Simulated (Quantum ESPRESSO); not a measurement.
# SrMn2P2: non-collinear starts

Wanted: energies and final angles of several spin textures of SrMn2P2

Main program and level: Quantum ESPRESSO 7.5; LDA; plane waves with GBRV 1.5 LDA potentials, no spin-orbit coupling.

Most raw output is cut from this account.

## 1. Starting point

The structure is trigonal, space group P-3m1 (No. 164). The conventional cell has a = 3.852 Å, b = 3.852 Å, c = 7.126 Å, α = 90.00°, β = 90.00°, γ = 120.00°. Nearest to Sr lie 6 P at 3.06 Å. Mn has 4 P at 2.27 to 2.32 Å nearest. Nearest to P lie 4 Mn at 2.27 to 2.32 Å and 3 Sr at 3.06 Å. Farther neighbours are not listed.

Structure file:

```cif
data_structure
_symmetry_space_group_name_H-M 'P 1'
_symmetry_Int_Tables_number 1
_cell_length_a 3.8517
_cell_length_b 3.8517
_cell_length_c 7.1257
_cell_angle_alpha 90.000
_cell_angle_beta 90.000
_cell_angle_gamma 120.000
_cell_volume 91.55
loop_
_atom_site_label
_atom_site_type_symbol
_atom_site_fract_x
_atom_site_fract_y
_atom_site_fract_z
_atom_site_occupancy
Sr1 Sr 0.00000 0.00000 0.00000 1
Mn2 Mn 0.66667 0.33333 0.38777 1
Mn3 Mn 0.33333 0.66667 0.61223 1
P4 P 0.66667 0.33333 0.70594 1
P5 P 0.33333 0.66667 0.29406 1
```

The cell comes from Materials Project 2023-11-01, a database of computed structures, and need not be the stable phase.

## 2. Start 1: collinear parallel

pw.in reads:

```
&CONTROL
  calculation = 'scf'
  prefix = 'pwscf'
  outdir = './tmp'
  pseudo_dir = './pseudo'
  disk_io = 'nowf'
/
&SYSTEM
  ibrav = 0
  nat = 5
  ntyp = 3
  ecutwfc = 34
  ecutrho = 238
  nbnd = 68
  occupations = 'smearing'
  smearing = 'fd'
  degauss = 0.00734986
  noncolin = .true.
  starting_magnetization(1) = 0
  starting_magnetization(2) = 0.2333
  angle1(2) = 0
  angle2(2) = 0
  starting_magnetization(3) = 0
/
&ELECTRONS
  conv_thr = 5d-08
  electron_maxstep = 150
  mixing_beta = 0.3
/
ATOMIC_SPECIES
Sr     87.6200 sr_lda_v1.uspp.F.UPF
Mn     54.9380 mn_lda_v1.5.uspp.F.UPF
P      30.9738 p_lda_v1.5.uspp.F.UPF
CELL_PARAMETERS angstrom
   3.8517263772    0.0000000000    0.0000000000
  -1.9258631886    3.3356928911    0.0000000000
   0.0000000000    0.0000000000    7.1257470000
ATOMIC_POSITIONS crystal
Sr      0.0000000000    0.0000000000    0.0000000000
Mn      0.6666666700    0.3333333300    0.3877740000
Mn      0.3333333300    0.6666666700    0.6122260000
P       0.6666666700    0.3333333300    0.7059410000
P       0.3333333300    0.6666666700    0.2940590000
K_POINTS automatic
5 5 3 0 0 0
```

Started as:

```bash
$ OMP_NUM_THREADS=1 mpirun -n 4 pw.x -nk 4 -in pw.in > pw.out
```

Wall time 31 s (4 MPI ranks of Arm Neoverse V1, shared host); peak memory 0.53 GiB; 2.1 min of CPU time.

Spin moment in the atom's sphere by atom:

| atom | x (μB) | y (μB) | z (μB) | size |
| --- | --- | --- | --- | --- |
| Sr1 | 0.00 | 0.00 | 0.00 | 0.00 |
| Mn2 | 0.00 | 0.00 | 1.77 | 1.77 |
| Mn3 | 0.00 | 0.00 | 1.77 | 1.77 |
| P4 | 0.00 | 0.00 | -0.06 | 0.06 |
| P5 | 0.00 | 0.00 | -0.06 | 0.06 |

Read from the output:

- smearing term TS: 0.1262 eV
- magnetization: 0, 0, 3.734 μB
- absolute magnetization: 4.149 μB
- final state: ferromagnetic

## 3. Start 2: random 2

pw.in, as its differences from that of step 2:

```diff
@@ -10,3 +10,3 @@
   nat = 5
-  ntyp = 3
+  ntyp = 4
   ecutwfc = 34
@@ -20,5 +20,9 @@
   starting_magnetization(2) = 0.2333
-  angle1(2) = 0
-  angle2(2) = 0
-  starting_magnetization(3) = 0
+  angle1(2) = 122.684
+  angle2(2) = -122.482
+  starting_magnetization(3) = 0.2333
+  angle1(3) = 133.556
+  angle2(3) = 132.763
+  starting_magnetization(4) = 0
+  nosym = .true.
 /
@@ -31,3 +35,4 @@
 Sr     87.6200 sr_lda_v1.uspp.F.UPF
-Mn     54.9380 mn_lda_v1.5.uspp.F.UPF
+Mn1    54.9380 mn_lda_v1.5.uspp.F.UPF
+Mn2    54.9380 mn_lda_v1.5.uspp.F.UPF
 P      30.9738 p_lda_v1.5.uspp.F.UPF
@@ -39,4 +44,4 @@
 Sr      0.0000000000    0.0000000000    0.0000000000
-Mn      0.6666666700    0.3333333300    0.3877740000
-Mn      0.3333333300    0.6666666700    0.6122260000
+Mn1     0.6666666700    0.3333333300    0.3877740000
+Mn2     0.3333333300    0.6666666700    0.6122260000
 P       0.6666666700    0.3333333300    0.7059410000
```

Run time: 7.3 min. Hardware: 4 MPI ranks; peak memory 0.8 GiB.

Spin moment in the atom's sphere by atom:

| atom | x (μB) | y (μB) | z (μB) | size |
| --- | --- | --- | --- | --- |
| Sr1 | 0.00 | 0.00 | 0.00 | 0.00 |
| Mn2 | -0.96 | -0.96 | -1.19 | 1.80 |
| Mn3 | -1.01 | 0.59 | -1.37 | 1.80 |
| P4 | 0.04 | -0.01 | 0.05 | 0.06 |
| P5 | 0.03 | 0.02 | 0.04 | 0.06 |

Read from the output:

| Item | Value |
| --- | --- |
| smearing term TS | 0.1337 eV |
| magnetization | -2.074, -0.39, -2.7 μB |
| absolute magnetization | 4.247 μB |
| final state | non-collinear |

## 4. Start 3: two sublattices 120 degrees apart

pw.in, as its differences from that of step 3:

```diff
@@ -20,9 +20,8 @@
   starting_magnetization(2) = 0.2333
-  angle1(2) = 122.684
-  angle2(2) = -122.482
+  angle1(2) = 90
+  angle2(2) = 0
   starting_magnetization(3) = 0.2333
-  angle1(3) = 133.556
-  angle2(3) = 132.763
+  angle1(3) = 90
+  angle2(3) = 120
   starting_magnetization(4) = 0
-  nosym = .true.
 /
```

Elapsed: 8 min, on 4 MPI ranks; peak memory 0.8 GiB.

Spin moment in the atom's sphere by atom:

| atom | x (μB) | y (μB) | z (μB) | size |
| --- | --- | --- | --- | --- |
| Sr1 | 0.00 | 0.00 | 0.00 | 0.00 |
| Mn2 | 1.88 | -1.08 | 0.00 | 2.17 |
| Mn3 | -1.88 | 1.09 | 0.00 | 2.17 |
| P4 | 0.02 | -0.01 | 0.00 | 0.02 |
| P5 | -0.02 | 0.01 | 0.00 | 0.02 |

Numbers from this step:

```
smearing term TS       : 0.1385 eV
magnetization          : 0.008, 0.014, 0 μB
absolute magnetization : 5.096 μB
final state            : antiferromagnetic
```

## 5. Start 4: collinear alternating

pw.in, as its differences from that of step 4:

```diff
@@ -20,7 +20,7 @@
   starting_magnetization(2) = 0.2333
-  angle1(2) = 90
+  angle1(2) = 0
   angle2(2) = 0
   starting_magnetization(3) = 0.2333
-  angle1(3) = 90
-  angle2(3) = 120
+  angle1(3) = 180
+  angle2(3) = 0
   starting_magnetization(4) = 0
```

Wall time 47 s (4 MPI ranks); peak memory 0.56 GiB.

Spin moment in the atom's sphere by atom:

| atom | x (μB) | y (μB) | z (μB) | size |
| --- | --- | --- | --- | --- |
| Sr1 | 0.00 | 0.00 | 0.00 | 0.00 |
| Mn2 | 0.00 | 0.00 | 2.17 | 2.17 |
| Mn3 | 0.00 | 0.00 | -2.17 | 2.17 |
| P4 | 0.00 | 0.00 | 0.02 | 0.02 |
| P5 | 0.00 | 0.00 | -0.02 | 0.02 |

This step gave:

- smearing term TS: 0.1384 eV
- magnetization: 0, 0, 0 μB
- absolute magnetization: 5.1 μB
- final state: antiferromagnetic

## 6. An input with a fault

As a test, an input with a fault in it is run.

pw.in reads:

```
&CONTROL
  calculation = 'scf'
  prefix = 'pwscf'
  outdir = './tmp'
  pseudo_dir = './pseudo'
  disk_io = 'nowf'
/
&SYSTEM
  ibrav = 0
  nat = 5
  ntyp = 3
  ecutwfc = 34
  ecutrho = 238
  nbnd = 38
  occupations = 'smearing'
  smearing = 'fd'
  degauss = 0.00734986
  nspin = 2
  starting_magnetization(1) = 0
  starting_magnetization(2) = 0.2333
  starting_magnetization(3) = 0
/
&ELECTRONS
  conv_thr = 5d-08
  electron_maxstep = 75
  mixing_beta = 0.3
/
ATOMIC_SPECIES
Sr     87.6200 sr_lda_v1.uspp.F.UPF
Mn     54.9380 mn_lda_v1.5.uspp.F.UPF
P      30.9738 p_lda_v1.5.uspp.F.UPF
CELL_PARAMETERS bohr
   3.8517263772    0.0000000000    0.0000000000
  -1.9258631886    3.3356928911    0.0000000000
   0.0000000000    0.0000000000    7.1257470000
ATOMIC_POSITIONS crystal
Sr      0.0000000000    0.0000000000    0.0000000000
Mn      0.6666666700    0.3333333300    0.3877740000
Mn      0.3333333300    0.6666666700    0.6122260000
P       0.6666666700    0.3333333300    0.7059410000
P       0.3333333300    0.6666666700    0.2940590000
K_POINTS automatic
5 5 3 0 0 0
```

Wall time 3.4 s (4 MPI ranks); peak memory 0.22 GiB; 13 s of CPU time.

Convergence was reached, yet the input spoils the result.

The fault in the input: cell vectors in angstrom declared as bohr.

## 7. Ranking

Textures, by row:

| start | final state | energy over the lowest (meV a seeded atom) | smallest moment (μB) | largest moment (μB) | net moment (μB a cell) | angles to the first moment (degrees) |
| --- | --- | --- | --- | --- | --- | --- |
| collinear parallel | ferromagnetic | 14.31 | 1.773 | 1.773 | 3.734 | 0 |
| random 2 | non-collinear | 15.55 | 1.802 | 1.803 | 3.427 | 51 |
| two sublattices 120 degrees apart | antiferromagnetic | 6.92e-4 | 2.17 | 2.17 | 0.01627 | 180 |
| collinear alternating | antiferromagnetic | 0 | 2.171 | 2.171 | 0 | 180 |

## 8. What came out

| Quantity | Value |
| --- | --- |
| lowest start | two sublattices 120 degrees apart and collinear alternating |
| its final state | antiferromagnetic |
| its moments | 2.17 μB |
| its net moment | 0 μB a cell |

**Reading.** The best non-collinear state lies 16 meV a seeded atom over the best collinear one. The mesh is coarse, so differences of some ten meV can be noise where moments are itinerant. Directions relax slowly, so a converged state can be a saddle point, above all where symmetry holds it. Without spin–orbit coupling only the angles between moments matter. The cell holds only so many moments, so longer spirals cannot form in it. Energies are free energies at an electronic temperature of 1160 K, which lowers moments and differences where the moments are itinerant. The cutoff lies under the 40 Ry that these files are usually run at.

[Logs and program files are shortened in this print: banners, set-up blocks, solver, clock and traceback lines can be left out without a mark of their own.]

[Logs are printed without paths, hosts, clocks, repeated set-up lines and the standing remarks that a program may print on its own settings, such as how far it seeks lower states.]

[Hosts, paths, dates, database ids (printed as entryN), source tags and the programs' standing remarks are cut or masked in the printed files.]

[Where a cell is said to come from a database of computed structures, the database is the Materials Project.]
